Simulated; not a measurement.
# FeO: parallel and opposed starts

Aim: find out whether FeO carries moments, and which collinear order costs least.

Method: PBEsol with U = 4.5 eV on Fe d; plane-wave spin-polarised DFT, collinear, default PAW files, self-consistent single point.

This is a report of a sequence of runs, with most program output left out.

In doubt: warnings of the run leave room for a lower electronic state (steps 2, 7), so energies may not be the lowest and differences between runs may mislead.

### Step 1. Set-up

It takes space group I4/mmm (No. 139, tetragonal). The conventional cell has a = 3.204 Å, b = 3.204 Å, c = 4.167 Å, α = 90.00°, β = 90.00°, γ = 90.00°. Fe has 6 O at 2.08 to 2.27 Å nearest. Nearest to O lie 6 Fe at 2.08 to 2.27 Å. Farther neighbours and most contacts between anions are not listed.

As a file:

```cif
data_structure
_symmetry_space_group_name_H-M 'I4/mmm'
_symmetry_Int_Tables_number 139
_cell_length_a 3.2042
_cell_length_b 3.2042
_cell_length_c 4.1668
_cell_angle_alpha 90.000
_cell_angle_beta 90.000
_cell_angle_gamma 90.000
_cell_volume 42.78
loop_
_atom_site_label
_atom_site_type_symbol
_atom_site_symmetry_multiplicity
_atom_site_Wyckoff_symbol
_atom_site_fract_x
_atom_site_fract_y
_atom_site_fract_z
_atom_site_occupancy
Fe1 Fe 2 a 0.00000 0.00000 0.00000 1
O1 O 2 b 0.00000 0.00000 0.50000 1
```

### Step 2. Order 1, typed as ferro ++

The density is converged from the given moments; the state reached depends on that start.

All moments start parallel, the simplest order.

input.yaml reads:

```yaml
crystal:
  lattice:
    - [2.6281662533, -1.6021035014, 0.0]
    - [2.6281662533, 1.6021035014, 0.0]
    - [-1.3498295265, 0.0, 5.080058609]
  atoms:
    - { symbol: Fe, position: [0.5, 0.5, 0.5], spin: 4.0 }
    - { symbol: Fe, position: [0.0, 0.0, 0.0], spin: 4.0 }
    - { symbol: O, position: [0.75, 0.75, 0.25] }
    - { symbol: O, position: [0.25, 0.25, 0.75] }
magnetization:
  spin_polarized: true
kpoints:
  mp_grid: { grid: [8, 8, 6] }
hamiltonian:
  xc: pbesol
  hubbard: { sites: [{ species: Fe, l: d, u_eff: 4.5 }] }
scf:
  occupations: { method: fermi_dirac, width: 0.1 }
checkpoint:
  write: ground.run
  compress: false
  write_wavefunctions: false
  write_every: 100000
```

The run is started by

```bash
> dft run input.yaml --threads 2 --pin off --max-ram 5120MiB --backend cpu --events-out ev --progress --plain --runs-dir out
```

Wall time 3.2 min (2 threads of Arm Neoverse V2, shared host); peak memory 1.6 GiB; 6.1 min of CPU time.

Site moment by atom:

| atom | site moment (μB) |
| --- | --- |
| Fe1 | 3.42 |
| Fe2 | 3.42 |
| O3 | 0.18 |
| O4 | 0.18 |

The run ends ferromagnetic, with moments up to 3.42 μB.

### Step 3. Start 2: antiferro +−

Now an order with opposed moments, at the same cutoff and smearing.

To compare like with like, the orbital state of the lowest run so far is carried over.

input.yaml reads:

```yaml
crystal:
  lattice:
    - [2.6281662533, -1.6021035014, 0.0]
    - [2.6281662533, 1.6021035014, 0.0]
    - [-1.3498295265, 0.0, 5.080058609]
  atoms:
    - { symbol: Fe, position: [0.5, 0.5, 0.5], spin: 4.0 }
    - { symbol: Fe, position: [0.0, 0.0, 0.0], spin: -4.0 }
    - { symbol: O, position: [0.75, 0.75, 0.25] }
    - { symbol: O, position: [0.25, 0.25, 0.75] }
magnetization:
  spin_polarized: true
kpoints:
  mp_grid: { grid: [8, 8, 6] }
hamiltonian:
  xc: pbesol
  hubbard:
    occupation_matrices:
      a0_more:
        matrix:
          - [0.9979, -0.0004, 0.0, -0.0003, 0.0]
          - [-0.0004, 0.9944, 0.0, -0.0022, 0.0]
          - [0.0, 0.0, 0.9971, 0.0, 0.0006]
          - [-0.0003, -0.0022, 0.0, 0.9966, 0.0]
          - [0.0, 0.0, 0.0006, 0.0, 0.9976]
      a0_less:
        matrix:
          - [0.6577, -0.2657, 0.0, 0.3639, 0.0]
          - [-0.2657, 0.2129, 0.0, -0.1177, 0.0]
          - [0.0, 0.0, 0.0596, 0.0, -0.0185]
          - [0.3639, -0.1177, 0.0, 0.278, 0.0]
          - [0.0, 0.0, -0.0185, 0.0, 0.0565]
      a1_more:
        matrix:
          - [0.9979, -0.0004, 0.0, -0.0003, 0.0]
          - [-0.0004, 0.9944, 0.0, -0.0022, 0.0]
          - [0.0, 0.0, 0.9971, 0.0, 0.0006]
          - [-0.0003, -0.0022, 0.0, 0.9966, 0.0]
          - [0.0, 0.0, 0.0006, 0.0, 0.9976]
      a1_less:
        matrix:
          - [0.6577, -0.2657, 0.0, 0.3639, 0.0]
          - [-0.2657, 0.2129, 0.0, -0.1177, 0.0]
          - [0.0, 0.0, 0.0596, 0.0, -0.0185]
          - [0.3639, -0.1177, 0.0, 0.278, 0.0]
          - [0.0, 0.0, -0.0185, 0.0, 0.0565]
    sites:
      - { site: 0, l: d, u_eff: 4.5, starting_ns: [{ spin: up, occupation_matrix: a0_more }, { spin: down, occupation_matrix: a0_less }] }
      - { site: 1, l: d, u_eff: 4.5, starting_ns: [{ spin: up, occupation_matrix: a1_less }, { spin: down, occupation_matrix: a1_more }] }
scf:
  occupations: { method: fermi_dirac, width: 0.1 }
  lower_state_search: "off"
checkpoint:
  write: ground.run
  compress: false
  write_wavefunctions: false
  write_every: 100000
```

Wall time 14 s (2 threads); peak memory 0.49 GiB; 26 s of CPU time.

Site moment by atom:

| atom | site moment (μB) |
| --- | --- |
| Fe1 | 3.38 |
| Fe2 | -3.38 |
| O3 | 0.00 |
| O4 | 0.00 |

The run ends antiferromagnetic, with moments up to 3.38 μB, 32.8 meV an atom below the first run in free energy.

### Step 4. Start 3: antiferro q=(1/2,1/2,1/2) +−+−

Wavevectors q are in fractions of the reciprocal vectors of the first cell as typed.

The shells start from the occupation matrices of the lowest run so far, in the hope that the orders share one orbital state.

The cell is doubled to 8 atoms to hold this order.

input.yaml reads:

```yaml
crystal:
  lattice:
    - [5.2563325066, -3.2042070028, 0.0]
    - [5.2563325066, 0.0, 0.0]
    - [1.2783367268, -1.6021035014, 5.080058609]
  atoms:
    - { symbol: Fe, position: [0.75, 0.5, 0.5], spin: 4.0 }
    - { symbol: Fe, position: [0.25, 0.5, 0.5], spin: -4.0 }
    - { symbol: Fe, position: [0.0, 0.0, 0.0], spin: 4.0 }
    - { symbol: Fe, position: [0.5, 0.0, 0.0], spin: -4.0 }
    - { symbol: O, position: [0.875, 0.75, 0.25] }
    - { symbol: O, position: [0.375, 0.75, 0.25] }
    - { symbol: O, position: [0.625, 0.25, 0.75] }
    - { symbol: O, position: [0.125, 0.25, 0.75] }
magnetization:
  spin_polarized: true
kpoints:
  mp_grid: { grid: [8, 8, 8] }
hamiltonian:
  xc: pbesol
  hubbard:
    occupation_matrices:
      a0_more:
        matrix:
          - [0.9975, -0.0004, 0.0, 0.0, 0.0]
          - [-0.0004, 0.9931, 0.0, -0.0032, 0.0]
          - [0.0, 0.0, 0.9962, 0.0, 0.0014]
          - [0.0, -0.0032, 0.0, 0.9957, 0.0]
          - [0.0, 0.0, 0.0014, 0.0, 0.9961]
      a0_less:
        matrix:
          - [0.3517, -0.2535, 0.0, 0.3678, 0.0]
          - [-0.2535, 0.3235, 0.0, -0.2563, 0.0]
          - [0.0, 0.0, 0.0634, 0.0, -0.0216]
          - [0.3678, -0.2563, 0.0, 0.495, 0.0]
          - [0.0, 0.0, -0.0216, 0.0, 0.0585]
      a1_more:
        matrix:
          - [0.9975, -0.0004, 0.0, 0.0, 0.0]
          - [-0.0004, 0.9931, 0.0, -0.0032, 0.0]
          - [0.0, 0.0, 0.9962, 0.0, 0.0014]
          - [0.0, -0.0032, 0.0, 0.9957, 0.0]
          - [0.0, 0.0, 0.0014, 0.0, 0.9961]
      a1_less:
        matrix:
          - [0.3517, -0.2535, 0.0, 0.3678, 0.0]
          - [-0.2535, 0.3235, 0.0, -0.2563, 0.0]
          - [0.0, 0.0, 0.0634, 0.0, -0.0216]
          - [0.3678, -0.2563, 0.0, 0.495, 0.0]
          - [0.0, 0.0, -0.0216, 0.0, 0.0585]
    sites:
      - { site: 0, l: d, u_eff: 4.5, starting_ns: [{ spin: up, occupation_matrix: a0_more }, { spin: down, occupation_matrix: a0_less }] }
      - { site: 1, l: d, u_eff: 4.5, starting_ns: [{ spin: up, occupation_matrix: a0_less }, { spin: down, occupation_matrix: a0_more }] }
      - { site: 2, l: d, u_eff: 4.5, starting_ns: [{ spin: up, occupation_matrix: a1_more }, { spin: down, occupation_matrix: a1_less }] }
      - { site: 3, l: d, u_eff: 4.5, starting_ns: [{ spin: up, occupation_matrix: a1_less }, { spin: down, occupation_matrix: a1_more }] }
scf:
  occupations: { method: fermi_dirac, width: 0.1 }
  lower_state_search: "off"
checkpoint:
  write: ground.run
  compress: false
  write_wavefunctions: false
  write_every: 100000
```

The job ended after 2.4 min (2 threads; peak memory 1.4 GiB; 4.9 min of CPU time).

Site moment by atom:

| atom | site moment (μB) |
| --- | --- |
| Fe1 | 3.39 |
| Fe2 | -3.39 |
| Fe3 | 3.39 |
| Fe4 | -3.39 |
| O5 | -0.02 |
| O6 | 0.02 |
| O7 | 0.00 |
| O8 | 0.00 |

The run ends antiferromagnetic, with moments up to 3.39 μB, 23.1 meV an atom below the first run in free energy.

### Step 5. Run 4 (antiferro q=(0,1/2,1/2) +−−+)

To compare like with like, the orbital state of the lowest run so far is carried over.

The cell is doubled to 8 atoms to hold this order.

This run holds the same structure in another cell (a 6.156 → 3.078 Å, b 5.256 → 6.156 Å, α 76.5 → 69.4°, β 69.4 → 87.3°, γ 31.4 → 62.7°).

Changes to input.yaml since step 4:

```diff
@@ -2,14 +2,14 @@
   lattice:
-    - [5.2563325066, -3.2042070028, 0.0]
-    - [5.2563325066, 0.0, 0.0]
-    - [1.2783367268, -1.6021035014, 5.080058609]
+    - [2.6281662533, -1.6021035014, 0.0]
+    - [5.2563325066, 3.2042070028, 0.0]
+    - [1.2783367268, 1.6021035014, 5.080058609]
   atoms:
-    - { symbol: Fe, position: [0.75, 0.5, 0.5], spin: 4.0 }
-    - { symbol: Fe, position: [0.25, 0.5, 0.5], spin: -4.0 }
-    - { symbol: Fe, position: [0.0, 0.0, 0.0], spin: 4.0 }
-    - { symbol: Fe, position: [0.5, 0.0, 0.0], spin: -4.0 }
-    - { symbol: O, position: [0.875, 0.75, 0.25] }
-    - { symbol: O, position: [0.375, 0.75, 0.25] }
-    - { symbol: O, position: [0.625, 0.25, 0.75] }
-    - { symbol: O, position: [0.125, 0.25, 0.75] }
+    - { symbol: Fe, position: [0.5, 0.0, 0.5], spin: 4.0 }
+    - { symbol: Fe, position: [0.5, 0.5, 0.5], spin: -4.0 }
+    - { symbol: Fe, position: [0.0, 0.0, 0.0], spin: -4.0 }
+    - { symbol: Fe, position: [0.0, 0.5, 0.0], spin: 4.0 }
+    - { symbol: O, position: [0.75, 0.25, 0.25] }
+    - { symbol: O, position: [0.75, 0.75, 0.25] }
+    - { symbol: O, position: [0.25, 0.75, 0.75] }
+    - { symbol: O, position: [0.25, 0.25, 0.75] }
 magnetization:
@@ -53,4 +53,4 @@
       - { site: 1, l: d, u_eff: 4.5, starting_ns: [{ spin: up, occupation_matrix: a0_less }, { spin: down, occupation_matrix: a0_more }] }
-      - { site: 2, l: d, u_eff: 4.5, starting_ns: [{ spin: up, occupation_matrix: a1_more }, { spin: down, occupation_matrix: a1_less }] }
-      - { site: 3, l: d, u_eff: 4.5, starting_ns: [{ spin: up, occupation_matrix: a1_less }, { spin: down, occupation_matrix: a1_more }] }
+      - { site: 2, l: d, u_eff: 4.5, starting_ns: [{ spin: up, occupation_matrix: a1_less }, { spin: down, occupation_matrix: a1_more }] }
+      - { site: 3, l: d, u_eff: 4.5, starting_ns: [{ spin: up, occupation_matrix: a1_more }, { spin: down, occupation_matrix: a1_less }] }
 scf:
```

Wall time 4.8 min (2 threads); peak memory 2.2 GiB.

Residual by cycle:

cycle, log10 residual and a bar from the least value:
```
        1        1.3 ##############################
        4       -1.2 #####################
        8       -4.0 ###########
       11       -5.9 ####
       15       -6.2 ###
       18       -5.9 ####
       22       -5.6 #####
       25       -6.4 ###
       29       -6.5 ##
       32       -6.2 ###
       36       -6.9 #
       39       -7.1
```

The run was cut off at its time limit.

After 39 cycles the residual stands at 8.0e-8.

The program's message: “Error: SIGTERM received: cancelled by the caller after 39 completed SCF iterations”

### Step 6. Order 5, typed as antiferro q=(0,1/2,0) +−+−

To compare like with like, the orbital state of the lowest run so far is carried over.

This order needs a doubled cell of 8 atoms.

This run holds the same structure in another cell (a 6.156 → 3.078 Å, b 5.256 → 6.156 Å, c 5.478 → 5.256 Å, α 76.5 → 102.7°, β 69.4 → 102.7°, γ 31.4 → 62.7°).

Changes to input.yaml since step 5:

```diff
@@ -4,12 +4,12 @@
     - [5.2563325066, 3.2042070028, 0.0]
-    - [1.2783367268, 1.6021035014, 5.080058609]
+    - [-1.3498295265, 0.0, 5.080058609]
   atoms:
-    - { symbol: Fe, position: [0.5, 0.0, 0.5], spin: 4.0 }
-    - { symbol: Fe, position: [0.5, 0.5, 0.5], spin: -4.0 }
-    - { symbol: Fe, position: [0.0, 0.0, 0.0], spin: -4.0 }
-    - { symbol: Fe, position: [0.0, 0.5, 0.0], spin: 4.0 }
-    - { symbol: O, position: [0.75, 0.25, 0.25] }
-    - { symbol: O, position: [0.75, 0.75, 0.25] }
-    - { symbol: O, position: [0.25, 0.75, 0.75] }
-    - { symbol: O, position: [0.25, 0.25, 0.75] }
+    - { symbol: Fe, position: [0.5, 0.25, 0.5], spin: 4.0 }
+    - { symbol: Fe, position: [0.5, 0.75, 0.5], spin: -4.0 }
+    - { symbol: Fe, position: [0.0, 0.0, 0.0], spin: 4.0 }
+    - { symbol: Fe, position: [0.0, 0.5, 0.0], spin: -4.0 }
+    - { symbol: O, position: [0.75, 0.375, 0.25] }
+    - { symbol: O, position: [0.75, 0.875, 0.25] }
+    - { symbol: O, position: [0.25, 0.125, 0.75] }
+    - { symbol: O, position: [0.25, 0.625, 0.75] }
 magnetization:
@@ -17,3 +17,3 @@
 kpoints:
-  mp_grid: { grid: [8, 8, 8] }
+  mp_grid: { grid: [8, 4, 6] }
 hamiltonian:
@@ -53,4 +53,4 @@
       - { site: 1, l: d, u_eff: 4.5, starting_ns: [{ spin: up, occupation_matrix: a0_less }, { spin: down, occupation_matrix: a0_more }] }
-      - { site: 2, l: d, u_eff: 4.5, starting_ns: [{ spin: up, occupation_matrix: a1_less }, { spin: down, occupation_matrix: a1_more }] }
-      - { site: 3, l: d, u_eff: 4.5, starting_ns: [{ spin: up, occupation_matrix: a1_more }, { spin: down, occupation_matrix: a1_less }] }
+      - { site: 2, l: d, u_eff: 4.5, starting_ns: [{ spin: up, occupation_matrix: a1_more }, { spin: down, occupation_matrix: a1_less }] }
+      - { site: 3, l: d, u_eff: 4.5, starting_ns: [{ spin: up, occupation_matrix: a1_less }, { spin: down, occupation_matrix: a1_more }] }
 scf:
```

It took 4.9 min on 2 threads; peak memory 3.1 GiB.

Residual by cycle:

cycle, log10 residual and a bar from the least value:
```
        1        1.3 ##############################
        5       -1.6 ####################
        8       -3.8 ############
       12       -6.2 ####
       15       -6.7 ##
       19       -6.9 #
       22       -6.5 ###
       26       -6.7 ##
       29       -7.1 #
       33       -7.3 
       36       -7.3 
       40       -5.9 #####
```

The run was cut off at its time limit.

After 40 cycles the residual stands at 1.2e-6.

### Step 7. Order 6, typed as ferro ++

A self-consistent run from these starting moments shows which magnetic state they lead to.

The same order again, its shells started from the orbital state of the lowest run.

input.yaml reads:

```yaml
crystal:
  lattice:
    - [2.6281662533, -1.6021035014, 0.0]
    - [2.6281662533, 1.6021035014, 0.0]
    - [-1.3498295265, 0.0, 5.080058609]
  atoms:
    - { symbol: Fe, position: [0.5, 0.5, 0.5], spin: 4.0 }
    - { symbol: Fe, position: [0.0, 0.0, 0.0], spin: 4.0 }
    - { symbol: O, position: [0.75, 0.75, 0.25] }
    - { symbol: O, position: [0.25, 0.25, 0.75] }
magnetization:
  spin_polarized: true
kpoints:
  mp_grid: { grid: [8, 8, 6] }
hamiltonian:
  xc: pbesol
  hubbard:
    occupation_matrices:
      a0_more:
        matrix:
          - [0.9975, -0.0004, 0.0, 0.0, 0.0]
          - [-0.0004, 0.9931, 0.0, -0.0032, 0.0]
          - [0.0, 0.0, 0.9962, 0.0, 0.0014]
          - [0.0, -0.0032, 0.0, 0.9957, 0.0]
          - [0.0, 0.0, 0.0014, 0.0, 0.9961]
      a0_less:
        matrix:
          - [0.3517, -0.2535, 0.0, 0.3678, 0.0]
          - [-0.2535, 0.3235, 0.0, -0.2563, 0.0]
          - [0.0, 0.0, 0.0634, 0.0, -0.0216]
          - [0.3678, -0.2563, 0.0, 0.495, 0.0]
          - [0.0, 0.0, -0.0216, 0.0, 0.0585]
      a1_more:
        matrix:
          - [0.9975, -0.0004, 0.0, 0.0, 0.0]
          - [-0.0004, 0.9931, 0.0, -0.0032, 0.0]
          - [0.0, 0.0, 0.9962, 0.0, 0.0014]
          - [0.0, -0.0032, 0.0, 0.9957, 0.0]
          - [0.0, 0.0, 0.0014, 0.0, 0.9961]
      a1_less:
        matrix:
          - [0.3517, -0.2535, 0.0, 0.3678, 0.0]
          - [-0.2535, 0.3235, 0.0, -0.2563, 0.0]
          - [0.0, 0.0, 0.0634, 0.0, -0.0216]
          - [0.3678, -0.2563, 0.0, 0.495, 0.0]
          - [0.0, 0.0, -0.0216, 0.0, 0.0585]
    sites:
      - { site: 0, l: d, u_eff: 4.5, starting_ns: [{ spin: up, occupation_matrix: a0_more }, { spin: down, occupation_matrix: a0_less }] }
      - { site: 1, l: d, u_eff: 4.5, starting_ns: [{ spin: up, occupation_matrix: a1_more }, { spin: down, occupation_matrix: a1_less }] }
scf:
  occupations: { method: fermi_dirac, width: 0.1 }
  lower_state_search: "off"
checkpoint:
  write: ground.run
  compress: false
  write_wavefunctions: false
  write_every: 100000
```

Run time: 16 s. Hardware: 2 threads; peak memory 0.5 GiB.

The run ends ferromagnetic, with moments up to 3.42 μB, 2.11 meV an atom above the first run in free energy.

It lies 2.11 meV an atom above the earlier run of this order.

### Step 8. The states side by side

Lowest of the starts tried; no proof of the ground state. Ranking, by row:

| typed order | final state | order kept | energy over the lowest (meV an atom) | energy (meV a magnetic atom) | largest moment (μB) | net moment (μB a cell) | atoms |
| --- | --- | --- | --- | --- | --- | --- | --- |
| antiferro +- | antiferromagnetic | yes | 0 | 0 | 3.381 | 0 | 4 |
| antiferro q=(1/2,1/2,1/2) +-+- | antiferromagnetic | yes | 9.627 | 19.25 | 3.395 | 0 | 8 |
| ferro ++ | ferromagnetic | yes | 32.77 | 65.55 | 3.425 | 8 | 4 |

### Step 9. Do the couplings give these energies?

Couplings from a run on the lowest state (constrained moments), the nearest shells, then any above a tenth of the largest J:

| pair | distance (Å) | mean J (meV) | range within the shell (meV) |
| --- | --- | --- | --- |
| Fe–Fe | 3.08 | -1.77 | 0.18 |
| Fe–Fe | 3.20 | -0.0386 | 0.21 |
| Fe–Fe | 4.17 | -4.74 | 0 |
| Fe–Fe | 4.53 | -3.74 | 0 |
| Fe–Fe | 5.26 | -0.0204 | 0.0083 |
| Fe–Fe | 5.48 | -0.00718 | 0 |
| Fe–Fe | 6.16 | -0.0888 | 0.0078 |
| Fe–Fe | 6.41 | -0.108 | 0 |

With E = −Σ J e·e over ordered pairs, summed pair by pair out to 9.97 Å, the orders cost (meV a magnetic atom):

| typed order | self-consistent | from the couplings |
| --- | --- | --- |
| antiferro +- | 0.0 | 0.0 |
| antiferro q=(1/2,1/2,1/2) +-+- | 19.3 | 18.6 |
| ferro ++ | 65.5 | 66.0 |

### Step 10. Outcome

```json
{
 "lowest state found": "antiferromagnetic (typed antiferro +−)",
 "largest site moment in that state": "3.38 μB",
 "net moment a cell in that state": "0 μB",
 "next state": "antiferromagnetic, 19.3 meV a magnetic atom higher"
}
```

**Reading.** Of the runs that finished, the antiferromagnetic state from the start «antiferro +−» lies lowest, with moments up to 3.38 μB, 19 meV a magnetic atom below the next, another antiferromagnetic state. The moments on Fe change by no more than 2 % between the orders, so they keep their size. The couplings rank the orders as the self-consistent runs do; the largest miss is 0.664 meV, on an order at 19.3 meV. Not in the ranking, since the run did not finish: «antiferro q=(0,1/2,1/2) +−−+» and «antiferro q=(0,1/2,0) +−+−».

To bear in mind: The k meshes of the cells are not all equivalent, which blurs small differences. Only 3 distinct collinear end states were compared; further patterns, canted and longer-period orders are not in the ranking. The cell is a computed entry of a database, at its computed volume; whether it is the phase that this substance takes at low temperature was not checked, so the results belong to this structure alone. The program's own search for lower states was off in the run that this rests on.

[Logs and program files are shortened in this print: banners, set-up blocks, solver, clock and traceback lines can be left out without a mark of their own.]

[Logs are printed without paths, hosts, clocks, repeated set-up lines and the standing remarks that a program may print on its own settings, such as how far it seeks lower states.]

[Hosts, paths, dates, database ids (printed as entryN), source tags and the programs' standing remarks are cut or masked in the printed files.]

[Where a cell is said to come from a database of computed structures, the database is the Materials Project.]
